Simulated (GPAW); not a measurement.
# GaSb: convergence and level of theory in optics

How far do the settings move the optical read-outs of GaSb? The cell comes from an older database entry, whose edges can differ from later determinations, mostly by under a per cent.

Program: GPAW 26.7.0. Level of theory: DFT, PBE, plane-wave PAW (GPAW data sets), scalar-relativistic, RPA, optical limit. Results are calculated unless marked as measured.

This is a report of a sequence of runs, with most program output left out.

The database entry behind the starting cell differs from later determinations by our own check (about 0.4 % long), so it need not match the best structure at ambient conditions.

## 1. The starting structure

Symmetry: F-43m, No. 216, cubic system. Conventional cell: a = 6.118 Å, b = 6.118 Å, c = 6.118 Å, α = 90.00°, β = 90.00°, γ = 90.00°. Nearest to Sb lie 4 Ga at 2.65 Å. Nearest to Ga lie 4 Sb at 2.65 Å. Farther neighbours are not listed.

As a file:

```cif
data_structure
_symmetry_space_group_name_H-M 'F-43m'
_symmetry_Int_Tables_number 216
_cell_length_a 6.1180
_cell_length_b 6.1180
_cell_length_c 6.1180
_cell_angle_alpha 90.000
_cell_angle_beta 90.000
_cell_angle_gamma 90.000
_cell_volume 229.00
loop_
_atom_site_label
_atom_site_type_symbol
_atom_site_symmetry_multiplicity
_atom_site_Wyckoff_symbol
_atom_site_fract_x
_atom_site_fract_y
_atom_site_fract_z
_atom_site_occupancy
Sb1 Sb 4 c 0.25000 0.25000 0.25000 1
Ga1 Ga 4 a 0.00000 0.00000 0.00000 1
```

## 2. Ground state

First the ground state: is it a metal or has it a gap?

This step: DFT, PBE, plane-wave PAW (GPAW data sets), scalar-relativistic, ground state (GPAW 26.7.0).

The input, gs.py:

```python
from ase import Atoms
from ase.dft.bandgap import bandgap
from gpaw import GPAW, PW, FermiDirac

atoms = Atoms(['Sb', 'Ga'],
              cell=[[0.000000000000, 3.059000000000, 3.059000000000],
                    [3.059000000000, 0.000000000000, 3.059000000000],
                    [3.059000000000, 3.059000000000, 0.000000000000]],
              scaled_positions=[[0.750000000000, 0.750000000000, 0.750000000000],
                                [0.000000000000, 0.000000000000, 0.000000000000]],
              pbc=[True, True, True])
atoms.calc = GPAW(mode=PW(500), xc='PBE', kpts={'size': (6, 6, 6), 'gamma': True},
                  occupations=FermiDirac(0.05), maxiter=150, txt='gs.txt')
print('energy (eV)', atoms.get_potential_energy())
print('Fermi level (eV)', atoms.calc.get_fermi_level())
print('valence electrons', atoms.calc.get_number_of_electrons())
print('gap (eV)', bandgap(atoms.calc, output=None)[0])
print('direct gap (eV)', bandgap(atoms.calc, direct=True, output=None)[0])
atoms.calc.write('gs.gpw')
```

The run is started by

```
OMP_NUM_THREADS=1 python gs.py
```

Run time: 8.4 s. Hardware: 1 thread of Arm Neoverse V1, shared host; peak memory 0.14 GiB.

Read-outs, printed or worked out from the files:

| Item | Value |
| --- | --- |
| energy | -7.611 eV |
| Fermi energy | 4.970 eV |
| electrons | 18 |

The gap, 0.09 eV, is so small that the occupations stay smeared, and the carriers that the smearing makes get a Drude term.

## 3. Bands for the response

The response needs many more empty bands than the density does.

This step: DFT, PBE, plane-wave PAW (GPAW data sets), scalar-relativistic, bands at fixed density (GPAW 26.7.0).

The input, nscf.py:

```python
from ase.dft.bandgap import bandgap
from gpaw import GPAW, FermiDirac

calc = GPAW('gs.gpw').fixed_density(kpts={'size': (10, 10, 10), 'gamma': True}, nbands=44, convergence={'bands': 38},
                                    occupations=FermiDirac(0.05), txt='nscf.txt')
print('gap (eV)', bandgap(calc, output=None)[0])
print('direct gap (eV)', bandgap(calc, direct=True, output=None)[0])
print('top band over the Fermi level (eV)', min(calc.get_eigenvalues(kpt=k)[37] for k in range(len(calc.get_ibz_k_points()))) - calc.get_fermi_level())
calc.write('full.gpw', mode='all')
```

The run is started by

```
OMP_NUM_THREADS=1 python nscf.py
```

Run time: 95 s. Hardware: 1 thread; peak memory 0.21 GiB.

## 4. Dielectric function, RPA

Transitions between filled and empty bands, summed over the zone, give the optical response, so mesh, band count and broadening shape it.

The induced potential is part of this response.

This step: DFT, PBE, plane-wave PAW (GPAW data sets), scalar-relativistic, RPA, optical limit (GPAW 26.7.0).

The input, df.py:

```python
from gpaw.response.df import DielectricFunction

df = DielectricFunction('full.gpw', frequencies={'type': 'nonlinear', 'domega0': 0.03, 'omega2': 8},
                        ecut=60,
                        eta=0.1,
                        nbands=38,
                        rate=0.1,
                        txt='df.txt')
for direction in ['x']:
    df.get_dielectric_function(xc='RPA', direction=direction, filename=f'df_{direction}.csv')
```

The run is started by

```
OMP_NUM_THREADS=1 python df.py
```

Run time: 14 s. Hardware: 1 thread; peak memory 0.3 GiB.

This step gave:

```
centre of weight of the strongest loss peak in the window : 15.01 eV
```

The Im ε, E ∥ x has structure finer than the step of the table below, so its rows give means over 1 eV, whole bins alone (the curve runs from 0.305 to 21.9 eV). Peaks (eV: height): 1.2: 13.8, 1.6: 31.1, 2.8: 14.7, 3.6: 31.5, 4.5: 16.1.

Sum at mesh points, not converged in k. Im ε, E ∥ x against photon energy; means over each step:

```
photon energy (eV)  Im ε, E ∥ x
                 1         7.75
                 2         14.6
                 3         14.9
                 4         15.2
                 5         9.16
                 6         4.24
                 7         2.57
                 8         1.80
                 9         1.37
                10        0.933
                11        0.629
                12        0.511
                13        0.399
                14        0.295
                15        0.297
                16        0.233
                17        0.167
                18        0.165
                19        0.122
                20        0.120
                21        0.102
```

## 5. ALDA kernel

The adiabatic LDA kernel adds short-range exchange and correlation to the response; in crystals it binds no excitons.

This step: DFT, PBE, plane-wave PAW (GPAW data sets), scalar-relativistic, linear-response TDDFT with the ALDA kernel, optical limit (GPAW 26.7.0).

df.py, as its differences from that of step 4:

```diff
@@ -9,2 +9,2 @@
 for direction in ['x']:
-    df.get_dielectric_function(xc='RPA', direction=direction, filename=f'df_{direction}.csv')
+    df.get_dielectric_function(xc='ALDA', direction=direction, filename=f'df_{direction}.csv')
```

The run is started by

```
OMP_NUM_THREADS=1 python df.py
```

Elapsed: 18 s, on 1 thread; peak memory 0.77 GiB.

Read-outs, printed or worked out from the files:

- centre of weight of the strongest loss peak in the window: 15.18 eV

The Im ε has structure finer than the step of the table below, so its rows give means over 1 eV, whole bins alone (the curve runs from 0.305 to 21.9 eV). Peaks (eV: height): base run 1.2: 13.8, 1.6: 31.1, 2.8: 14.7, 3.6: 31.5, 4.5: 16.1; ALDA kernel 1.2: 14.5, 1.6: 32.4, 2.8: 15.9, 3.6: 32.7, 4.5: 16.6.

The runs together. Im ε against photon energy; means over each step:

```
photon energy (eV)  base run  ALDA kernel
                 1      7.75         8.12
                 2      14.6         15.4
                 3      14.9         16.7
                 4      15.2         15.8
                 5      9.16         8.87
                 6      4.24         4.21
                 7      2.57         2.48
                 8      1.80         1.77
                 9      1.37         1.32
                10     0.933        0.885
                11     0.629        0.607
                12     0.511        0.502
                13     0.399        0.379
                14     0.295        0.294
                15     0.297        0.288
                16     0.233        0.213
                17     0.167        0.154
                18     0.165        0.149
                19     0.122        0.110
                20     0.120        0.108
                21     0.102       0.0875
```

The centre of weight of the strongest loss peak goes from 15.0 to 15.2 eV, at about the same cost with the bands' step included (this step alone took 18 s, against 14 s).

## 6. What came out

```
centre of weight of the strongest loss peak in the window, first axis : 15.0 eV
```

**Reading.** The centre of weight of the loss peak moves in “ALDA kernel” (+1 %). The carriers' damping of 0.1 eV is typed, not computed; it shapes the response at the lowest energies. Spin-orbit coupling is left out although heavy atoms are present. The gap is so small that the smearing puts carriers across it; at a true gap they would be absent, and excitons are missing too. GPAW's carrier term has the form −ωp²/(ω + i·rate)², which damps like twice the rate and fails at low energy, so the curves leave the lowest energies out. In the base run the sum runs over mesh points 0.18 Å⁻¹ apart with no interpolation, so peaks are partly noise of the mesh, and the Drude plasma energy, a sum over the Fermi surface, isn't converged.

[Machine, clock and banner lines and Python warnings are left out of the logs.]

[Logs are printed without paths, hosts, clocks, repeated set-up lines and the standing remarks that a program may print on its own settings, such as how far it seeks lower states.]

[Hosts, paths, dates, database ids (printed as entryN), source tags and the programs' standing remarks are cut or masked in the printed files.]
